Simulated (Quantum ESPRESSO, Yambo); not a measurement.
# The bulk plasmon of cubic boron arsenide from its valence density and dielectric constant

A fast electron crossing a thin foil of cubic boron arsenide loses energy mainly by exciting the valence electrons collectively. Whoever reads the loss spectrum in an electron microscope needs to know where this plasmon should lie, and how much of the total loss belongs to it. For the zincblende crystal, two properties go a long way: the density of valence electrons and the electronic dielectric constant.

## From free electrons to one bound oscillator

At long wavelength, an electron loses energy in proportion to the loss function

L(E) = −Im 1/ε(E), with E = ħω.

We first treat the valence electrons as free, with density n and the bare mass m₀. Their equation of motion in an oscillating field gives

ε = 1 − ω_p²/ω²

(ħω_p)² = 4πn (e²/4πε₀)(ħ²/m₀) = 8πn (e²/4πε₀)(ħ²/2m₀).

With weak damping, L peaks where ε = 0, at E = ħω_p.

In a semiconductor the electrons are bound. The second approximation replaces all interband transitions by one resonance at E_P, which carries the full strength of the valence electrons:

ε = 1 + (ħω_p)²/(E_P² − E²).

At E = 0, with the ions held fixed, this must equal ε∞. That fixes the resonance, and the zero of ε follows:

E_P = ħω_p/√(ε∞ − 1)

E_pl² = (ħω_p)² + E_P² = (ħω_p)²/(1 − 1/ε∞).

As ε∞ grows without limit, the free-electron result returns.

## What the sum rules add

The function 1/ε − 1 is causal and obeys a Kramers–Kronig relation. Its limits at zero and at high energy give two sum rules, with integrals from zero to infinity:

∫L dE/E = (π/2)(1 − 1/ε∞)

∫E L dE = (π/2)(ħω_p)².

Neither needs the single resonance. The second divided by the first is the mean of E², weighted by L/E, and it equals E_pl². The oscillator formula therefore gives a root-mean-square loss energy for any shape of spectrum. Only its reading as the position of the maximum assumes a single narrow peak. Such a peak has the area

∫L dE = (π/2)(ħω_p)²/E_pl.

## The numbers for BAs

The cell volume comes from diffraction. The dielectric constant is computed in the random-phase approximation (RPA) on PBE bands, and we take the value with local fields.

| quantity | symbol | value | unit | origin |
| --- | --- | --- | --- | --- |
| volume of the cell | V | 27.25 | Å³ | from the cell |
| valence electrons in the cell: 1 B × 3 + 1 As × 5 | N | 8 | – | counted from the periodic table |
| origin of the cell | cell | measured (diffraction) | – | structure |
| k-point mesh of the calculation | k | 8×8×8 | – | setting of the run |
| static dielectric constant, RPA with local fields, on the mesh of the run | ε_∞ | 9.766 | – | computed [1] |
| the same without local fields | ε_IP | 10.39 | – | computed [1] |
| least gap on the mesh | E_g | 1.209 | eV | computed [2] |
| highest computed band above the valence top | E_top | 42.7 | eV | computed [2] |
| broadening | η | 0.2 | eV | setting of the run |
| width of the computed loss peak at six tenths of its height | w | 3.7 | eV | computed [1] |

[1] Computed: Yambo 5.3.0, RPA response with local fields on PBE, plane waves, norm-conserving pseudopotentials.

[2] Computed: Quantum ESPRESSO 7.5, DFT, PBE, plane waves, norm-conserving pseudopotentials.

Constants: ħ^2/2m_0 = 3.81 eV Å²; e^2/4πε_0 = 14.4 eV Å; a_B = 0.52918 Å; hc = 1239.8 eV nm.

The density of valence electrons is

n = N/V = 8/27.25 Å³ = 0.2936 Å⁻³.

The free-electron plasma energy follows, with units Å⁻³ × eV Å × eV Å² = eV² under the root:

ħω_p = √(8π × 0.2936 × 14.4 × 3.81) eV = 20.12 eV.

The density parameter, the radius of the sphere holding one electron in units of the Bohr radius, is

r_s = [3/(4π × 0.2936)]^(1/3)/0.52918 = 1.76.

The valence electrons are thus packed more closely than in the common simple metals.

The dielectric constant sets the oscillator energy:

E_P = 20.12 eV/√(9.766 − 1) = 6.796 eV.

This lies far above the least gap of 1.209 eV. That gap is indirect, whereas E_P is an average over vertical transitions throughout the valence bands. The plasmon energy becomes

E_pl = √(20.12² + 6.796²) eV = 21.24 eV.

Light of this energy has the wavelength

λ = 1239.8 eV nm/21.24 eV = 58.4 nm,

in the extreme ultraviolet.

For the weight, the static sum rule gives

∫L dE/E = (π/2)(1 − 1/9.766) = 1.41,

and a single peak has the area

∫L dE = (π/2) × 20.12²/21.24 eV = 29.9 eV.

Dividing this area by E_pl returns 1.41, as it must for a single narrow peak.

A height requires a width, which the model doesn't supply. We take w = 3.7 eV from the computed peak, read at six tenths of its height. For a Lorentzian, that width is √(2/3) times the full width at half height, so

L_max = 2 × 29.9 × √(2/3)/(π × 3.7) = 4.2.

| step | symbol | value | unit |
| --- | --- | --- | --- |
| valence-electron density | n | 0.2936 | 1/Å³ |
| free-electron plasma energy | ħω_p | 20.12 | eV |
| density parameter | r_s | 1.76 | – |
| oscillator energy | E_P | 6.796 | eV |
| plasmon energy, bound oscillator | E_pl | 21.24 | eV |
| static sum rule | ∫LdE/E | 1.41 | – |
| area of a single loss peak | ∫LdE | 29.9 | eV |
| height of a Lorentzian of that area whose full width at six tenths is w | L_max | 4.2 | – |
| wavelength of light at the plasmon energy | λ | 58.4 | nm |

## Against the full RPA loss function

The reference is the loss function computed in RPA with local fields on PBE bands. Its maximum is read after Gaussian smoothing.

| quantity | by hand | reference | unit | hand value less reference |
| --- | --- | --- | --- | --- |
| plasmon energy, bound oscillator, against the maximum of the smoothed RPA loss function | 21.24 | 21.7 (a) | eV | −0.46 (−2.1 %) |
| free-electron value, same reference | 20.12 | 21.7 (a) | eV | −1.6 (−7.3 %) |
| static sum rule, against the integral of the computed curve up to 30 eV | 1.41 | 1.28 (a) | – | +0.130 (+10.2 %) |
| peak height, against the smoothed maximum | 4.2 | 3.9 (a) | – | +0.30 (+7.7 %) |

(a) Full calculation, as in [1].

The density alone places the plasmon 1.6 eV too low. Binding raises the estimate by about 1.1 eV and leaves it 0.46 eV below the computed maximum. This remainder is about an eighth of the peak's width, and the maximum of so broad a peak is itself fixed only to a fraction of that width. The plasmon of BAs is therefore placed near 21 to 22 eV at this level of theory.

The agreement is not an independent test of ε∞, which comes from the same kind of calculation as the reference. Nor does the result lean heavily on it: a dielectric constant ten per cent smaller would raise E_pl by only about a tenth of an eV. What is tested is the count of eight electrons, together with the step from a mean loss energy to a peak position.

The static sum rule shows where that step is imperfect. The computed curve, integrated to 30 eV, gives 1.28, about nine tenths of the full sum. By the Kramers–Kronig argument, the missing 0.130 belongs to losses above 30 eV. Part of it comes from the As 3d electrons, which the full calculation includes and the count of eight leaves out. The valence electrons' own share of this tail pulls their root-mean-square energy upward, and alone would put the estimate above the maximum. The miss has the opposite sign. Losses below the peak pull the other way; interband transitions are their natural source, and the weighting by 1/E favours them.

A second cause with the right sign is conjectural. The filled As 3d shell is closed to the valence electrons, which can give them more oscillator strength than their number suggests. Since E_pl grows as the square root of the strength at fixed ε∞, some four per cent more would remove the miss.

The height agrees to 7.7 %, but with the width borrowed from the reference this tests only the area and the assumed Lorentzian shape. The estimate is too high, as expected if some weight lies outside the main peak, though smoothing also lowers the computed maximum. The comparison thus fits one dominant plasmon in BAs, with a smaller part of the static sum above 30 eV. The range up to 30 eV, which holds the plasmon peak and the interband losses below it, carries about nine tenths of the static sum.

Wall times in the study that this comes from, which may hold more runs than are used here (PBE, BAs, 2 atoms, k-mesh 8×8×8, cutoff 76 Ry), all on 8 MPI ranks of Arm Neoverse V1, shared host:

| program | run | bands | wall time |
| --- | --- | --- | --- |
| Quantum ESPRESSO's pw.x | SCF | – | 2.8 s |
| Quantum ESPRESSO's pw.x | states at fixed density | 34 | 2.7 s |

Each time is that of one step. Some steps read the files of earlier runs, which need not all be listed here.

[Starting structures of one or more of these runs were taken from the Crystallography Open Database.]
